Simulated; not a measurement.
**Debugging a many-body input for ZnS2 (Pa-3)**

Aim: the G0W0 gap of ZnS2 (Pa-3). The first input has a fault.

Program: an electronic-structure code. Level of theory: G0W0 on LDA, plane waves, PAW. Results are calculated unless marked as measured.

**1. The structure**

The structure is cubic, space group Pa-3 (No. 205). Conventional cell: a = 5.945 Å, b = 5.945 Å, c = 5.945 Å, α = 90.00°, β = 90.00°, γ = 90.00°. Nearest to Zn lie 6 S at 2.52 Å. S has 1 S at 2.06 Å and 3 Zn at 2.52 Å nearest. Farther neighbours and most contacts between anions are not listed.

The cell and positions are those that the Materials Project relaxed with its own functionals (PBE, PBE+U or r2SCAN), kept fixed. The default PAW set here is soft_2. Its files were made with PBE.

**2. First try**

The input, input.yaml:

```yaml
crystal:
  lattice:
    - [5.94543046, 0.0, 0.0]
    - [0.0, 5.94543046, 0.0]
    - [0.0, 0.0, 5.94543046]
  atoms:
    - { symbol: Zn, position: [0.5, 0.5, 0.0] }
    - { symbol: Zn, position: [0.5, 0.0, 0.5] }
    - { symbol: Zn, position: [0.0, 0.5, 0.5] }
    - { symbol: Zn, position: [0.0, 0.0, 0.0] }
    - { symbol: S, position: [0.10024639, 0.89975361, 0.39975361] }
    - { symbol: S, position: [0.89975361, 0.39975361, 0.10024639] }
    - { symbol: S, position: [0.39975361, 0.10024639, 0.89975361] }
    - { symbol: S, position: [0.60024639, 0.60024639, 0.60024639] }
    - { symbol: S, position: [0.89975361, 0.10024639, 0.60024639] }
    - { symbol: S, position: [0.10024639, 0.60024639, 0.89975361] }
    - { symbol: S, position: [0.60024639, 0.89975361, 0.10024639] }
    - { symbol: S, position: [0.39975361, 0.39975361, 0.39975361] }
kpoints:
  mp_grid: { grid: [2, 2, 2] }
hamiltonian:
  xc: lda
scf:
  occupations: { method: fixed }
gw:
  n_empty_bands: 221
  ecut_chi: 60
  qp_bands: [v4, c4]
  qp_kpoints: [[0.137, 0.291, 0]]
  screening: { model: contour_deformation }
```

The run is started by

```bash
$ dft run input.yaml --threads 24 --pin off --max-ram 82944MiB --backend cuda --events-out ev --progress --plain --runs-dir out --devices 1 --max-vram 78GiB
```

Numbers of over 12 decimals in the logs are rounded to 6 here.

Output:

```text
Error: invalid value for `gw.qp_kpoints`: the listed point [0.137, 0.291, 0.0] is no point of the k-mesh [2, 2, 2] (kpoints.mp_grid); the nearest is [0.0, 0.5, 0.0]
```

Elapsed: 0.09 s, on 24 threads of Arm Neoverse V2, shared host; peak memory 0.053 GiB.

**Diagnosis.**

The input was rejected at the start.

The program's message: “Error: invalid value for `gw.qp_kpoints`: the listed point [0.137, 0.291, 0.0] is no point of the k-mesh [2, 2, 2] (kpoints.mp_grid); the nearest is [0.0, 0.5, 0.0]”

The fault: point off the mesh. Quasiparticle levels are computed on points of the mesh alone.

**3. A better input**

Now the one-shot GW correction: screening in the RPA, then the self-energy of the levels asked for.

input.yaml: that of step 2 with these lines changed.

```diff
@@ -25,6 +25,6 @@
 gw:
-  n_empty_bands: 221
-  ecut_chi: 60
+  n_empty_bands: 158
+  ecut_chi: 48
   qp_bands: [v4, c4]
-  qp_kpoints: [[0.137, 0.291, 0]]
+  qp_kpoints: band_edges
   screening: { model: contour_deformation }
```

Output:

```text
GPUs: using 1 of 1 available (devices: 1).
[...]
device memory: the entry about to start is reckoned to put 4.0 GiB on a device that reports 182.5 GiB free (of which the cap on the GPU budget leaves the run 78.0 GiB)
GPU FFT provider: cuFFT
GPU libraries: cuBLAS 13.8.1, cuFFT 12.4.0, cuSOLVER 12.3.2
GPU matrix products: emulated (plane waves: as basis.precision tells), large ones in fixed point in workspaces of 1.00 GiB
Crystal: 12 atoms, lattice volume = 210.160 Å³
Basis set: ecut = 420 eV, 4067 PW (Γ)
Bands: 60, of which v1, the nominal top of the filled ones, is band 48 counted from 1 (47 counted from 0)
Symmetry: 24 space group operations
[...]
k-points: 4 of 8
[...]
GPU buffer pool allocated for 64000 grid points (all kernels)
GPU transforms: local potential and band sums: pruned to the plane-wave sphere, on 40×40×40
[...]
0    45      7.2139   -21.1991     2.7269   -18.3129  0.7594     7.0542     7.0546  root
     0    46      7.2139   -21.1991     2.7269   -18.3129  0.7594     7.0542     7.0546  root
     0    47      7.9372   -21.7102     2.6839   -18.9695  0.7629     7.8804     7.8804  root
     0    48      7.9372   -21.7102     2.6839   -18.9695  0.7629     7.8804     7.8804  root
     0    49      9.5717    -8.6448    -4.1888   -13.8342  0.7624    10.5950    10.5723  root
     0    50     10.0776   -10.7043    -4.1965   -16.1628  0.7762    11.3772    11.3396  root
     0    51     10.7091   -10.2869    -4.5574   -15.9788  0.7365    11.8651    11.8436  root
     0    52     10.7091   -10.2869    -4.5574   -15.9788  0.7365    11.8651    11.8436  root
[...]
3    49      9.7672    -9.5993    -3.9799   -14.6200  0.7746    10.8304    10.8080  root
     3    50      9.7672    -9.5993    -3.9799   -14.6200  0.7746    10.8304    10.8080  root
     3    51      9.7672    -9.5993    -3.9799   -14.6200  0.7746    10.8304    10.8080  root
     3    52      9.7672    -9.5993    -3.9799   -14.6200  0.7746    10.8304    10.8080  root
[key lines of the parts left out:]
SCF converged after 7 iterations
Free energy (F): -19946.305837 eV
Fermi energy:    7.937155 eV
```

Wall time 1.6 s (1 × NVIDIA GB200 (shared by 2 runs) with 24 threads); peak memory 1.2 GiB.

Numbers from this step:

```
bands summed                                 : 206
RPA ε∞ on this mesh (eigenvalues)            : 9.722, 9.722, 9.722
plane waves in the screening matrix          : 171
q-points in the mesh                         : 8
G0W0 gap on the mesh                         : 2.692 eV
k of the valence top                         : 0, 0, 0
k of the conduction bottom                   : 0, 0, 0
starting gap on the mesh                     : 1.635 eV
Z at the valence top                         : 0.7629
Z at the conduction bottom                   : 0.7624
least direct G0W0 gap on the computed points : 2.692 eV
```

The gap on the mesh goes from 1.63 eV to 2.69 eV, a correction of +1.06 eV. Between the two edge states, bare exchange in place of the xc potential would open the gap by 7.93 eV, and correlation takes back 6.87 eV.

**4. Summary of results**

| Property | Result |
| --- | --- |
| first try | refused after 0.09 s |
| better run | G0W0 gap on the mesh 2.69 eV (2×2×2 mesh, 158 empty bands, screening to 48 eV) |

In words: The second run differs in: empty bands, screening cutoff (eV) and points asked. Bands and cutoff are finite, so the gap is not at the basis limit. The miss can reach some tenths of an eV and take either sign; the mesh is an error of its own. The 2×2×2 mesh is coarse for this cell (its supercell is 12 Å along the shortest edge). The RPA ε∞ on it, from the LDA start, is 9.72; such meshes misread the long-range screening, most where the gap is narrow.

[Paths, hosts, dates, memory and timing lines, banners, echoed tables and standing remarks are left out of the program output.]

[Logs are printed without paths, hosts, clocks, repeated set-up lines and the standing remarks that a program may print on its own settings, such as how far it seeks lower states.]

[Runs of the session that timed out or met a known fault of the program may be left out.]

[Cells called generated may have been cut or substituted from an entry of the Crystallography Open Database or the Materials Project.]

[Hosts, paths, dates, database ids (printed as entryN), source tags and the programs' standing remarks are cut or masked in the printed files.]
